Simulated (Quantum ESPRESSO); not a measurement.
# Fixed-spin-moment curve of AlCr2, part 2 of 2

How stiff is the total moment of AlCr2, and does E(M) have further minima?

Quantum ESPRESSO 7.5; PBEsol; plane waves with GBRV 1.5 PBEsol potentials, no spin-orbit coupling.

So far, absolute magnetization (μB): step 4 (moment fixed at 0.15 μB) 0.152; step 5 (tot magnetization 0.3, fixed moment 0.3 μB a cell) 0.304.

### Step 6. A faulty input

As a test, an input with a fault in it is run.

The input, pw.in:

```
&CONTROL
  calculation = 'scf'
  prefix = 'pwscf'
  outdir = './tmp'
  pseudo_dir = './pseudo'
  disk_io = 'nowf'
  tprnfor = .true.
  tstress = .true.
/
&SYSTEM
  ibrav = 0
  nat = 3
  ntyp = 2
  ecutwfc = 40
  ecutrho = 280
  nbnd = 18
  occupations = 'smearing'
  smearing = 'fd'
  degauss = 0.00367493
  nspin = 2
  starting_magnetization(1) = 0
  starting_magnetization(2) = 0.1786
/
&ELECTRONS
  conv_thr = 6d-09
  electron_maxstep = 100
  mixing_beta = 0.3
/
ATOMIC_SPECIES
Al     26.9815 al_pbesol_v1.uspp.F.UPF
Cr     51.9961 cr_pbesol_v1.5.uspp.F.UPF
CELL_PARAMETERS angstrom
  -1.4653896680    1.4653896680    4.3128422586
   1.4653896680   -1.4653896680    4.3128422586
   1.4653896680    1.4653896680   -4.3128422586
ATOMIC_POSITIONS crystal
Al      0.0000000000    0.0000000000    0.0000000000
Cr      0.3154927300    0.3154927300    0.0000000000
Cr      0.6845072700    0.6845072700    0.0000000000
K_POINTS automatic
14 14 14 0 0 0
```

The run is started by

```
$ OMP_NUM_THREADS=1 mpirun -n 4 pw.x -nk 4 -in pw.in > pw.out
```

Output:

```text
[banner, memory and clock lines left out]
Program PWSCF v.7.5 starts

     Message from routine setup:
     using ibrav=0 with symmetry is DISCOURAGED, use correct ibrav instead

     bravais-lattice index     =            0
     lattice parameter (alat)  =       9.0422  a.u.
     unit-cell volume          =     249.9922 (a.u.)^3
     number of atoms/cell      =            3
     number of atomic types    =            2
     number of electrons       =        31.00
     number of Kohn-Sham states=           18
     kinetic-energy cutoff     =      40.0000  Ry
     charge density cutoff     =     280.0000  Ry
     scf convergence threshold =      6.0E-09
     mixing beta               =       0.3000
     number of iterations used =            8  plain     mixing
     Exchange-correlation= SLA  PW   PSX  PSC
                           (   1   4  10   8   0   0   0)

     [... lines left out ...]
     PseudoPot. # 1 for Al read from file:
     al_pbesol_v1.uspp.F.UPF
     Pseudo is Ultrasoft + core correction, Zval =  3.0

     PseudoPot. # 2 for Cr read from file:
     cr_pbesol_v1.5.uspp.F.UPF
     Pseudo is Ultrasoft + core correction, Zval = 14.0

     atomic species   valence    mass     pseudopotential
     Al                3.00    26.98150     Al( 1.00)
     Cr               14.00    51.99610     Cr( 1.00)

     Starting magnetic structure
     atomic species   magnetization
     Al              0.000
     Cr              0.179

     16 Sym. Ops., with inversion, found

   Cartesian axes

     site n.     atom                  positions (alat units)
         1        Al     tau(   1) = (   0.0000000   0.0000000   0.0000000  )
         2        Cr     tau(   2) = (  -0.0000000  -0.0000000   0.5687342  )
         3        Cr     tau(   3) = (   0.0000000   0.0000000   1.2339514  )

     number of k points=   244  Fermi-Dirac smearing, width (Ry)=  0.0037

     Number of k-points >= 100: set verbosity='high' to print them.

     Dense  grid:    19719 G-vectors     FFT dimensions: (  50,  50,  50)

     Smooth grid:     8529 G-vectors     FFT dimensions: (  40,  40,  40)

     Check: negative core charge=   -0.000007
     Generating pointlists ...
     new r_m :   0.2253 (alat units)  2.0368 (a.u.) for type    1
     new r_m :   0.2035 (alat units)  1.8399 (a.u.) for type    2

     Initial potential from superposition of free atoms

     starting charge      28.9976, renormalised to      31.0000

     negative rho (up, down):  4.013E-04 2.777E-04
     Starting wfcs are   24 randomized atomic wfcs

     Self-consistent Calculation

     iteration #  1     ecut=    40.00 Ry     beta= 0.30
     Davidson diagonalization with overlap
     ethr =  1.00E-02,  avg # of iterations =  4.3

     negative rho (up, down):  7.632E-04 1.274E-03

     total energy              =    -356.22963654 Ry
     estimated scf accuracy    <       5.56622274 Ry

     total magnetization       =     1.19 Bohr mag/cell
     absolute magnetization    =     1.36 Bohr mag/cell

     [... further iterations left out ...]

     iteration # 16     ecut=    40.00 Ry     beta= 0.30
     Davidson diagonalization with overlap
     c_bands:  1 eigenvalues not converged
     ethr =  1.99E-11,  avg # of iterations =  7.2

     negative rho (up, down):  3.497E-04 3.495E-04

     Magnetic moment per site  (integrated on atomic sphere of radius R)
     atom   1 (R=0.225)  charge=  1.5051  magn=  0.0000
     atom   2 (R=0.203)  charge= 11.9932  magn= -0.0003
     atom   3 (R=0.203)  charge= 11.9932  magn= -0.0003

     End of self-consistent calculation

     Number of k-points >= 100: set verbosity='high' to print the bands.

     the Fermi energy is    15.3204 ev

!    total energy              =    -357.47157740 Ry
     estimated scf accuracy    <          4.5E-09 Ry
     smearing contrib. (-TS)   =      -0.00165721 Ry
     internal energy E=F+TS    =    -357.46992019 Ry

     The total energy is F=E-TS. E is the sum of the following terms:
     one-electron contribution =    -190.20962912 Ry
     hartree contribution      =     109.60084946 Ry
     xc contribution           =     -48.85872756 Ry
     ewald contribution        =    -228.00241297 Ry

     total magnetization       =    -0.00 Bohr mag/cell
     absolute magnetization    =     0.00 Bohr mag/cell

     convergence has been achieved in  16 iterations

     negative rho (up, down):  3.497E-04 3.495E-04

     Forces acting on atoms (cartesian axes, Ry/au):

     atom    1 type  1   force =     0.00000000    0.00000000    0.00000000
     atom    2 type  2   force =    -0.00000000   -0.00000000   -0.00578152
     atom    3 type  2   force =    -0.00000000    0.00000000    0.00578152

     Total force =     0.008176     Total SCF correction =     0.000031

     Computing stress (Cartesian axis) and pressure

     negative rho (up, down):  3.497E-04 3.495E-04
          total   stress  (Ry/bohr**3)                   (kbar)     P=      -24.83
  -0.00014880  -0.00000000  -0.00000000          -21.89       -0.00       -0.00
  -0.00000000  -0.00014880  -0.00000000           -0.00      -21.89       -0.00
  -0.00000000  -0.00000000  -0.00020878           -0.00       -0.00      -30.71
```

Elapsed: 3 min, on 4 MPI ranks of Intel Xeon Platinum 8175M at 2.50GHz (Skylake/Cascade Lake), shared host; peak memory 0.53 GiB; 12 min of CPU time.

The run converged, but its input is faulty, so its numbers are not to be trusted.

The fault in the input: too few bands.

### Step 7. E(M)

The runs not shown differ in the target, the start and the number of states alone. The point at 0.00 μB is the free run, entered with slope zero.

Energy over the lowest against total spin moment:

```csv
total spin moment (μB a cell),energy over the lowest (meV a cell)
0.000,0
0.000,0
0.150,1.42
0.300,5.96
0.450,14.5
0.600,28.5
0.750,48.9
0.900,76.1
1.050,110
1.200,151
```

Table of dE/dM by total spin moment:

| total spin moment (μB a cell) | dE/dM (meV/μB) |
| --- | --- |
| 0.000 | 0 |
| 0.000 | 0 |
| 0.150 | 19.2 |
| 0.300 | 42.4 |
| 0.450 | 73.7 |
| 0.600 | 114 |
| 0.750 | 158 |
| 0.900 | 205 |
| 1.050 | 250 |
| 1.200 | 295 |

Largest site moment against total spin moment:

```
total spin moment (μB a cell)  largest site moment (μB)
                        0.000                         0
                        0.000                    3.1e-4
                        0.150                    0.0666
                        0.300                     0.133
                        0.450                     0.198
                        0.600                     0.262
                        0.750                     0.327
                        0.900                     0.391
                        1.050                     0.455
                        1.200                     0.518
```

### Step 8. Results

```json
{
 "moment of the free run": "0.00 μB a cell"
}
```

In words: The energy is least at zero total moment. The points show one minimum alone. All runs start parallel; opposed orders may lie lower.

[Logs and program files are shortened in this print: banners, set-up blocks, solver, clock and traceback lines can be left out without a mark of their own.]

[Logs are printed without paths, hosts, clocks, repeated set-up lines and the standing remarks that a program may print on its own settings, such as how far it seeks lower states.]

[Hosts, paths, dates, database ids (printed as entryN), source tags and the programs' standing remarks are cut or masked in the printed files.]

[Where a cell is said to come from a database of computed structures, the database is the Materials Project.]
